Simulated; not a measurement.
**Carriers in HfO2**

Wanted: the gap, valleys, effective masses and constant-relaxation-time transport of HfO2.

Main program and level: unnamed code; DFT PBEsol, scalar-relativistic, plane waves, PAW; PAW set soft_1.

## Step 1: The starting structure

The structure is tetragonal, space group P4_2/nmc (No. 137). The conventional cell has a = 3.558 Å, b = 3.558 Å, c = 5.172 Å, α = 90.00°, β = 90.00°, γ = 90.00°. Hf has 8 O at 2.05 to 2.37 Å nearest. O has 4 Hf at 2.05 to 2.37 Å nearest. Farther neighbours and most contacts between anions are not listed.

## Step 2: A first look on a coarse mesh

A coarse mesh with broad smearing shows cheaply whether there is a gap and how far the cell is from rest. The later settings follow from it.

The input, input.yaml:

```yaml
crystal:
  lattice:
    - [3.55801933, 0.0, 0.0]
    - [0.0, 3.55801933, 0.0]
    - [0.0, 0.0, 5.17186121]
  atoms:
    - { symbol: Hf, position: [0.5, 0.5, 0.5] }
    - { symbol: Hf, position: [0.0, 0.0, 0.0] }
    - { symbol: O, position: [0.0, 0.5, 0.69720788] }
    - { symbol: O, position: [0.5, 0.0, 0.80279212] }
    - { symbol: O, position: [0.5, 0.0, 0.30279212] }
    - { symbol: O, position: [0.0, 0.5, 0.19720788] }
kpoints:
  mp_grid: { grid: [6, 6, 4] }
hamiltonian:
  xc: pbesol
  pseudopotentials: { kind: paw, paw: { folder: soft_1 }, xc_functional: pbe }
scf:
  occupations: { method: gaussian, width: 0.1 }
output:
  forces: true
  stress: true
  eigenvalues: true
basis:
  ecutwfc: 600.0
```

Launch:

```
$ dft run input.yaml --threads 4 --pin off --max-ram 10240MiB --backend cpu --events-out ev --progress --plain --runs-dir out
```

Numbers of over 12 decimals in the logs are rounded to 6 here.

Output:

```text
Engine: dft, aarch64-unknown-linux-gnu
Pseudopotentials: kind: paw
Pseudopotential: Hf, paw, valence charge 26, recommended cutoff 420 eV (normal), soft_1/Hf.paw
Pseudopotential: O, paw, valence charge 6, recommended cutoff 420 eV (normal), soft_1/O.paw
Functional definition: PBEsol
  exchange = pbesol_x
  correlation = pbesol_c
Crystal: 6 atoms, lattice volume = 65.473 Å³
Basis set: ecut = 600 eV, 2189 PW (Γ), exchange–correlation on 60×60×90 points (8 copies of the dense FFT grid, shifted against one another)
Bands: 46, of which v1, the nominal top of the filled ones, is band 38 counted from 1 (37 counted from 0)
Symmetry: 16 space group operations
Space group: P42/nmc (ITA 137), of the structure as read, at distance tolerance 4.0e-5 Å
k-points: 30 of 144
Non-local potential: Hf, projectors of the file, l = 0: 3, l = 1: 2, l = 2: 2, l = 3: 3
Non-local potential: O, projectors of the file, l = 0: 2, l = 1: 2, l = 2: 1
PAW form: soft (Blöchl's): semilocal exchange-correlation on the pseudo side does not see the compensation charge
PAW frozen core: Hf, regenerated for the run's functional, and the local potential with it (the file was generated under x = pbe(κ = 0.804, μ = 0.219515), c = pbe(β = 0.066725))
PAW frozen core: O, regenerated for the run's functional, and the local potential with it (the file was generated under x = pbe(κ = 0.804, μ = 0.219515), c = pbe(β = 0.066725))
PAW one-centre angular grid: Hf, 590 points (default); XC on 64 Gauss nodes
PAW one-centre angular grid: O, 110 points (default); XC on 64 Gauss nodes
Initial density: superposition of atomic densities (chi_scale 0.1, normalization cell, long waves kept (reshape's long-wave potential 0.00 eV rms))
Initial wavefunctions: pseudopotential atomic-orbital guess
Functional: x = pbesol(κ = 0.804, μ = 0.123457), c = pbesol(β = 0.046)
SCF iter   1: F=—  HF=-33453.215831 eV  |F-HF|=—  |Δ(HF+E_count)|=         —  Δρ=9.29e-2  dr2=4.30e0  ethr=3.10e-3  ⟨swp⟩=5.1  Hψ=4316  notcnv=0
preconditioner: auto → Resta (q_TF=auto, 2.797 Å⁻¹)  ε∞=5.1  [insulator: Δε(μ)=3.635 eV  Ē_g=19.306 eV  σ=0.100 eV  W_gap=1.00  n_scr=28 (ndim 8)  ℏωp=38.9 eV  f_vac=0.000  D(μ)=0.00/eV (n_scr^D=0)  ε∞_Penn≈5.1]
SCF iter   2: F=—  HF=-33452.225416 eV  |F-HF|=—  |Δ(HF+E_count)|=   9.90e-1  Δρ=4.30e-2  dr2=1.03e0  ethr=3.10e-3  ⟨swp⟩=2.7  Hψ=2854  notcnv=0  defer=110
SCF iter   3: F=—  HF=-33451.943921 eV  |F-HF|=—  |Δ(HF+E_count)|=   2.81e-1  Δρ=2.20e-2  dr2=2.87e-1  ethr=1.35e-3  ⟨swp⟩=2.0  Hψ=2232  notcnv=0  defer=110
SCF iter   4: F=—  HF=-33451.860526 eV  |F-HF|=—  |Δ(HF+E_count)|=   8.34e-2  Δρ=8.35e-3  dr2=3.03e-2  ethr=3.78e-4  ⟨swp⟩=2.0  Hψ=2540  notcnv=0  defer=110
SCF iter   5: F=—  HF=-33451.877011 eV  |F-HF|=—  |Δ(HF+E_count)|=   1.65e-2  Δρ=3.73e-3  dr2=1.07e-2  ethr=3.98e-5  ⟨swp⟩=2.0  Hψ=2066  notcnv=0  defer=110
SCF iter   6: F=—  HF=-33451.872147 eV  |F-HF|=—  |Δ(HF+E_count)|=   4.86e-3  Δρ=9.77e-4  dr2=5.39e-4  ethr=1.40e-5  ⟨swp⟩=2.0  Hψ=2418  notcnv=0  defer=50
automatic band count: iteration 6 solves 44 bands in place of 46: the levels show a gap, and the empty bands left out lie too high to hold charge; the band table lists the bands solved (type scf.n_extra_bands for more)
SCF iter   7: F=—  HF=-33451.872909 eV  |F-HF|=—  |Δ(HF+E_count)|=   7.63e-4  Δρ=5.64e-4  dr2=1.54e-4  ethr=7.09e-7  ⟨swp⟩=2.0  Hψ=2435  notcnv=0  defer=49
SCF iter   8: F=—  HF=-33451.872938 eV  |F-HF|=—  |Δ(HF+E_count)|=   2.90e-5  Δρ=6.38e-5  dr2=1.88e-6  ethr=2.02e-7  ⟨swp⟩=2.0  Hψ=2408  notcnv=0  defer=49
SCF iter   9: F=—  HF=-33451.872966 eV  |F-HF|=—  |Δ(HF+E_count)|=   2.71e-5  Δρ=8.86e-6  dr2=3.37e-8  ethr=1.32e-10  ⟨swp⟩=9.5  Hψ=6901  notcnv=0
SCF iter  10: F=-33451.872966 eV  HF=-33451.872966 eV  |F-HF|=9.31e-10  |Δ(HF+E_count)|=   5.03e-8  Δρ=9.94e-7  dr2=3.70e-10  ethr=4.43e-11  ⟨swp⟩=2.8  Hψ=4768  notcnv=0
SCF 1 converged in 10 iterations: F = -33451.872966 eV  dr2 = 3.70e-10
  greatest PAW one-centre occupation: 0.999 electrons in one spin orbital (limit 2), on the Hf atom at site 1 (counted from 0), in its partial waves of l = 3
SCF converged after 10 iterations
Free energy (F): -33451.872966 eV
Harris-Foulkes:  -33451.872966 eV  (|F-HF|=9.31e-10)
Internal energy: -33451.872966 eV  (E = F + TS)
E sigma→0 (E₀):  -33451.872966 eV
Fermi energy:    16.145994 eV
--- Per-component energies (eV) ---
  E_band       = -3.498712
  E_kinetic    = 1486.690519
  E_local      = -14072.309795  (includes V_loc(G=0)·N_el)
  E_nonlocal   = 353.857288
  E_hartree    = 6704.249589
  E_xc         = -812.254114
  E_vxc        = -872.723490  (∫ρ·V_xc dr)
  E_paw        = -15786.981525  (= ΣΔE_a)
  E_vpaw       = -307.512722  (= ΣTr[D̂ρ^β])
  E_aug_tail   = 0.000802  (compensation charges beyond the density's cutoff)
  E_ewald      = -11327.768996
  E_core_change = 2.643264  (= ΣΔE_core)
  E_smearing   = -0.000000  (= −TS)
  E_closure    = -0.000000  (closes the sum)
  Σ components = -33451.872966   (vs F -33451.872966, Δ=0.00e0)
--- Forces (eV/Å), atoms counted from 1 ---
  atom   1  Hf     0.00000000     0.00000000     0.00000000
  atom   2  Hf     0.00000000     0.00000000     0.00000000
  atom   3  O      0.00000000     0.00000000     0.09434959
  atom   4  O      0.00000000     0.00000000    -0.09434959
  atom   5  O      0.00000000     0.00000000    -0.09434959
  atom   6  O      0.00000000     0.00000000     0.09434959
  max |Σ_I F_I| component: 1.39e-17 eV/Å
--- Stress (GPa, compression-positive) ---
        2.193927       0.000000       0.000000
        0.000000       2.193927       0.000000
        0.000000       0.000000       1.476542
  P = ⅓ Tr σ = 1.9548 GPa (19.548 kbar)
--- Band table (eV; the first three rows and the last of 30) ---
  k-point 0: bands = [... 34 lower, 13.1276, 13.7022, 13.7509, 13.7509, 18.4677, 18.5113, 19.7452, 19.9879, ... 2 higher]
  k-point 1: bands = [... 34 lower, 12.9017, 12.9017, 13.7871, 13.7871, 18.6938, 18.8019, 19.7287, 19.7547, ... 2 higher]
  k-point 2: bands = [... 34 lower, 13.1913, 13.1913, 13.8228, 13.8228, 19.1742, 19.1742, 19.4827, 19.4827, ... 2 higher]
  k-point 29: bands = [... 34 lower, 12.3795, 12.3795, 13.8078, 13.8078, 19.7735, 19.7735, 20.0867, 20.0867, ... 2 higher]
```

The job ended after 3.3 s (4 threads of Arm Neoverse V1, shared host; peak memory 0.48 GiB; 12 s of CPU time).

A gap read on the k-mesh alone can miss the band edges.

Numbers from this step:

```yaml
free_energy: -33451.8730 eV
pressure: 1.955 GPa
energy_per_atom: -5575.3122 eV
volume_per_atom: 10.91 Å³/atom
vbm_k: 0, 0, -0.5
cbm_k: 0, 0, 0
gap_on_the_ground_state_mesh: 4.645 eV
direct_gap_on_the_ground_state_mesh: 4.717 eV
```

Force by atom:

```
atom  x (eV/Å)  y (eV/Å)  z (eV/Å)    size
 Hf1    0.0000    0.0000    0.0000  0.0000
 Hf2    0.0000    0.0000    0.0000  0.0000
  O3    0.0000    0.0000    0.0943  0.0943
  O4    0.0000    0.0000   -0.0943  0.0943
  O5    0.0000    0.0000   -0.0943  0.0943
  O6    0.0000    0.0000    0.0943  0.0943
```

The cell starts compressed (2.0 GPa), and the mesh shows a gap of 4.64 eV.

## Step 3: Relaxing the structure

Band edges move by tens of meV for each per cent of volume, so cell and ions are relaxed before anything is read from the bands.

input.yaml, as its differences from that of step 2:

```diff
@@ -18,3 +18,3 @@
 scf:
-  occupations: { method: gaussian, width: 0.1 }
+  occupations: { method: gaussian, width: 0.02 }
 output:
@@ -25 +25,6 @@
   ecutwfc: 600.0
+relax:
+  adjacent_minimum: "off"
+  f_tol: 0.005
+  max_steps: 80
+  cell: { stress_tol: 0.05 }
```

Output:

```text
[...]
Crystal: 6 atoms, lattice volume = 65.473 Å³
Basis set: ecut = 600 eV, 2189 PW (Γ), exchange–correlation on 60×60×90 points (8 copies of the dense FFT grid, shifted against one another)
Bands: 46, of which v1, the nominal top of the filled ones, is band 38 counted from 1 (37 counted from 0)
Symmetry: 16 space group operations
[...]
k-points: 30 of 144
[...]
SCF iter   1: F=—  HF=-33453.215831 eV  |F-HF|=—  |Δ(HF+E_count)|=         —  Δρ=9.29e-2  dr2=4.30e0  ethr=3.10e-3  ⟨swp⟩=5.7  Hψ=4332  notcnv=0
[...]
SCF iter  10: F=-33451.872966 eV  HF=-33451.872966 eV  |F-HF|=8.66e-10  |Δ(HF+E_count)|=   5.22e-8  Δρ=9.87e-7  dr2=3.72e-10  ethr=3.83e-11  ⟨swp⟩=2.9  Hψ=4830  notcnv=0
SCF 1 converged in 10 iterations: F = -33451.872966 eV  dr2 = 3.72e-10
[...]
relax step   1: F+E_penalty+E_count = -33451.87296563 eV  Δ(F+E_penalty+E_count) = +0.000e0 eV  max|allowed force component| = 9.435e-2 eV/Å  Δτ_max = 0.0000 Å  P = +1.955 GPa  Ω = 65.473 Å³  (10 SCF iters, dr2 threshold 1.00e-7 eV, accepted)
Crystal: 6 atoms, lattice volume = 65.977 Å³
[...]
iter 1 solved again at ethr=1.52e-6 eV; its pass at ethr=3.10e-3 eV (dr2=1.16e-3 eV) is discarded
[...]
SCF iter   6: F=-33451.876430 eV  HF=-33451.876430 eV  |F-HF|=8.34e-8  |Δ(HF+E_count)|=   6.73e-8  Δρ=1.18e-5  dr2=8.13e-8  ethr=7.89e-10  ⟨swp⟩=5.2  Hψ=5719  notcnv=0
SCF 2 converged in 6 iterations: F = -33451.876430 eV  dr2 = 8.13e-8
relax step   2: F+E_penalty+E_count = -33451.87643045 eV  Δ(F+E_penalty+E_count) = -3.465e-3 eV  max|allowed force component| = 4.620e-2 eV/Å  Δτ_max = 0.0024 Å  P = -0.214 GPa  Ω = 65.977 Å³  energy of the carried Pulay correction = -8.012e-5 eV  (6 SCF iters, dr2 threshold 6.00e-7 eV, accepted)
Crystal: 6 atoms, lattice volume = 65.924 Å³
[...]
SCF iter   4: F=-33451.876986 eV  HF=-33451.876986 eV  |F-HF|=1.07e-7  |Δ(HF+E_count)|=   9.39e-7  Δρ=1.73e-5  dr2=1.63e-7  ethr=2.99e-10  ⟨swp⟩=3.0  Hψ=6014  notcnv=0
SCF 3 converged in 4 iterations: F = -33451.876986 eV  dr2 = 1.63e-7
relax step   3: F+E_penalty+E_count = -33451.87698615 eV  Δ(F+E_penalty+E_count) = -5.557e-4 eV  max|allowed force component| = 2.686e-2 eV/Å  Δτ_max = 0.0035 Å  P = -0.164 GPa  Ω = 65.924 Å³  energy of the carried Pulay correction = -7.177e-5 eV  (4 SCF iters, dr2 threshold 2.27e-7 eV, accepted)
[...]
relax step   4: F+E_penalty+E_count = -33451.87760153 eV  Δ(F+E_penalty+E_count) = -6.154e-4 eV  max|allowed force component| = 9.296e-3 eV/Å  Δτ_max = 0.0058 Å  P = -0.002 GPa  Ω = 65.800 Å³  energy of the carried Pulay correction = -5.205e-5 eV  (5 SCF iters, dr2 threshold 4.62e-7 eV, accepted)
[...]
relax step   5: F+E_penalty+E_count = -33451.87774719 eV  Δ(F+E_penalty+E_count) = -1.457e-4 eV  max|allowed force component| = 2.321e-4 eV/Å  Δτ_max = 0.0034 Å  P = -0.001 GPa  Ω = 65.748 Å³  energy of the carried Pulay correction = -4.382e-5 eV  (5 SCF iters, dr2 threshold 1.34e-7 eV, accepted)
[...]
SCF iter   6: F=-33451.877793 eV  HF=-33451.877793 eV  |F-HF|=7.28e-12  |Δ(HF+E_count)|=   6.39e-9  Δρ=1.99e-7  dr2=7.58e-12  ethr=1.00e-12  ⟨swp⟩=3.0  Hψ=5643  notcnv=0
SCF 6 converged in 6 iterations: F = -33451.877793 eV  dr2 = 7.58e-12
relax step   6: F+E_penalty+E_count = -33451.87779285 eV  Δ(F+E_penalty+E_count) = -4.566e-5 eV  max|allowed force component| = 2.343e-4 eV/Å  Δτ_max = 0.0000 Å  P = -0.001 GPa  Ω = 65.748 Å³  stress off target by 8.35e-3 GPa  SCF on the basis re-selected at this cell (its energy is not comparable with the rows above)  (6 SCF iters)
basis re-selected at this cell: Δ(F+E_penalty+E_count) = -4.566e-5 eV, ΔP = -0.000 GPa vs the last step (what re-selecting the basis moved, of the pressure what is left beyond the Pulay correction that the steps carried, after the strain that the cell walked since its last selection, with what the two solves' SCF thresholds leave and, on support functions, any second-order correction that the steps lacked; it is no m [...]
SCF converged after 6 iterations
Free energy (F): -33451.877793 eV
[...]
Internal energy: -33451.877793 eV  (E = F + TS)
E sigma→0 (E₀):  -33451.877793 eV
Fermi energy:    16.065125 eV
[...]
--- Forces (eV/Å), atoms counted from 1 ---
  atom   1  Hf     0.00000000     0.00000000     0.00000000
  atom   2  Hf     0.00000000     0.00000000     0.00000000
  atom   3  O      0.00000000     0.00000000     0.00023431
  atom   4  O      0.00000000     0.00000000    -0.00023431
  atom   5  O      0.00000000     0.00000000    -0.00023431
  atom   6  O      0.00000000     0.00000000     0.00023431
  max |Σ_I F_I| component: 2.95e-17 eV/Å
--- Stress (GPa, compression-positive) ---
        0.002033       0.000000       0.000000
        0.000000       0.002033       0.000000
        0.000000       0.000000      -0.008351
  P = ⅓ Tr σ = -0.0014 GPa (-0.014 kbar)
--- Band table (eV; the first three rows and the last of 30) ---
  k-point 0: bands = [... 34 lower, 13.1817, 13.6576, 13.6969, 13.6969, 18.3491, 18.4027, 19.5632, 19.8891, ... 4 higher]
  k-point 1: bands = [... 34 lower, 12.8658, 12.8658, 13.7335, 13.7335, 18.5862, 18.6768, 19.5720, 19.6279, ... 4 higher]
  k-point 2: bands = [... 34 lower, 13.1555, 13.1555, 13.7689, 13.7689, 19.0695, 19.0695, 19.3324, 19.3324, ... 4 higher]
  k-point 29: bands = [... 34 lower, 12.3777, 12.3777, 13.7811, 13.7811, 19.6648, 19.6648, 19.9094, 19.9094, ... 4 higher]
--- Relaxed structure (5 steps of the walk, 5 accepted, 1 SCFs on fresh bases) ---
  F+E_penalty+E_count = -33451.87779285 eV   max|allowed force component| = 2.343e-4 eV/Å   (the final SCF, on the basis selected at the relaxed cell)
  cell:  # Å, volume = 65.7482 Å³
    - [3.567359, 0, 0.0]
    - [0, 3.567359, 0.0]
    - [0.0, 0.0, 5.166423]
  atoms:
    - { symbol: Hf, position: [0.5, 0.5, 0.5] }
    - { symbol: Hf, position: [0, 0, 0] }
    - { symbol: O, position: [0, 0.5, 0.700140] }
    - { symbol: O, position: [0.5, 0, 0.799860] }
    - { symbol: O, position: [0.5, 0, 0.299860] }
    - { symbol: O, position: [0, 0.5, 0.200140] }
```

It took 16 s on 4 threads; peak memory 0.51 GiB.

Relaxation path:

| step | energy less that of the first step (eV) | largest force component (eV/Å) | pressure (GPa) | volume (Å³) |
| --- | --- | --- | --- | --- |
| 1 | 0.0000 | 0.0943 | 1.95 | 65.47 |
| 2 | -0.0035 | 0.0462 | -0.21 | 65.98 |
| 3 | -0.0040 | 0.0269 | -0.16 | 65.92 |
| 4 | -0.0046 | 0.0093 | 0.00 | 65.80 |
| 5 | -0.0048 | 0.0002 | 0.00 | 65.75 |
| 6* | -0.0048 | 0.0002 | 0.00 | 65.75 |

Relaxation steps marked * repeat the geometry before them on a plane-wave basis chosen anew for their cell, so energy and pressure can jump there.

Forces are held to the 16 operations that the run works with; a distortion that breaks them can't arise in this run.

```csv
"conventional cell, symmetrised",before,after,change
a (Å),3.558,3.567,+0.3 %
b (Å),3.558,3.567,+0.3 %
c (Å),5.172,5.166,-0.1 %
volume (Å³/atom),10.91,10.96,+0.4 %
```

The atoms that moved most (Å, as changes of fractional coordinates times the final cell):

```csv
atom,dx,dy,dz,length
O3,0.000,0.000,0.015,0.015
O6,0.000,0.000,0.015,0.015
O5,0.000,0.000,-0.015,0.015
O4,0.000,0.000,-0.015,0.015
```

The relaxed structure:

```cif
data_structure
_symmetry_space_group_name_H-M 'P 1'
_symmetry_Int_Tables_number 1
_cell_length_a 3.5674
_cell_length_b 3.5674
_cell_length_c 5.1664
_cell_angle_alpha 90.000
_cell_angle_beta 90.000
_cell_angle_gamma 90.000
_cell_volume 65.75
loop_
_atom_site_label
_atom_site_type_symbol
_atom_site_fract_x
_atom_site_fract_y
_atom_site_fract_z
_atom_site_occupancy
Hf1 Hf 0.50000 0.50000 0.50000 1
Hf2 Hf 0.00000 0.00000 0.00000 1
O3 O 0.00000 0.50000 0.70014 1
O4 O 0.50000 0.00000 0.79986 1
O5 O 0.50000 0.00000 0.29986 1
O6 O 0.00000 0.50000 0.20014 1
```

This step gave:

```yaml
free_energy: -33451.8778 eV
pressure: -0.001428 GPa
energy_per_atom: -5575.3130 eV
volume_per_atom: 10.96 Å³/atom
vbm_k: -0.5, -0.5, -0.5
gap_on_the_ground_state_mesh: 4.568 eV
direct_gap_on_the_ground_state_mesh: 4.652 eV
```

The relaxation ends with a largest force component of 2.3e-4 eV/Å and a pressure of 0.00 GPa.

## Step 4: Tight relaxation

The runs that follow take small differences, which need a base closer to rest than an ordinary relaxation gives.

input.yaml, the sections that differ from step 3:

```yaml
crystal:
  lattice:
    - [3.5673587557, 0.0, 0.0]
    - [0.0, 3.5673587557, 0.0]
    - [0.0, 0.0, 5.1664232074]
  atoms:
    - { symbol: Hf, position: [0.5, 0.5, 0.5] }
    - { symbol: Hf, position: [0.0, 0.0, 0.0] }
    - { symbol: O, position: [0.0, 0.5, 0.7001404762] }
    - { symbol: O, position: [0.5, 0.0, 0.7998595238] }
    - { symbol: O, position: [0.5, 0.0, 0.2998595238] }
    - { symbol: O, position: [0.0, 0.5, 0.2001404762] }
scf:
  occupations: { method: fixed }
relax:
  adjacent_minimum: "off"
  f_tol: 0.001
  max_steps: 60
  cell: { stress_tol: 0.01 }
# kpoints, hamiltonian, output, basis: as in step 3
```

Output:

```text
[...]
Crystal: 6 atoms, lattice volume = 65.748 Å³
Basis set: ecut = 600 eV, 2189 PW (Γ), exchange–correlation on 60×60×90 points (8 copies of the dense FFT grid, shifted against one another)
Bands: 46, of which v1, the nominal top of the filled ones, is band 38 counted from 1 (37 counted from 0)
Symmetry: 16 space group operations
[...]
k-points: 30 of 144
[...]
cell:  # Å, volume = 65.7482 Å³
    - [3.5673587557, 0.0, 0.0]
    - [0.0, 3.5673587557, 0.0]
    - [0.0, 0.0, 5.1664232074]
  atoms:
    - { symbol: Hf, position: [0.5, 0.5, 0.500000] }
    - { symbol: Hf, position: [0.0, 0.0, 0.0] }
    - { symbol: O, position: [0.0, 0.5, 0.700140] }
    - { symbol: O, position: [0.5, 0.0, 0.799860] }
    - { symbol: O, position: [0.5, 0.0, 0.299860] }
    - { symbol: O, position: [0.0, 0.5, 0.200140] }
[key lines of the parts left out:]
SCF converged after 6 iterations
Free energy (F): -33451.877793 eV
Fermi energy:    13.781137 eV
P = ⅓ Tr σ = -0.0014 GPa (-0.014 kbar)
```

Elapsed: 6.3 s, on 4 threads; peak memory 0.5 GiB; 24 s of CPU time.

Little changed from the start: no atom moved by 0.005 Å and no cell edge by 0.1 %.

Numbers from this step:

- pressure: -0.001435 GPa

(Continued in part 2 of 3.)

[Launcher and loader lines and one remark on files are left out of these logs.]

[Logs are printed without paths, hosts, clocks, repeated set-up lines and the standing remarks that a program may print on its own settings, such as how far it seeks lower states.]

[Hosts, paths, dates, database ids (printed as entryN), source tags and the programs' standing remarks are cut or masked in the printed files.]
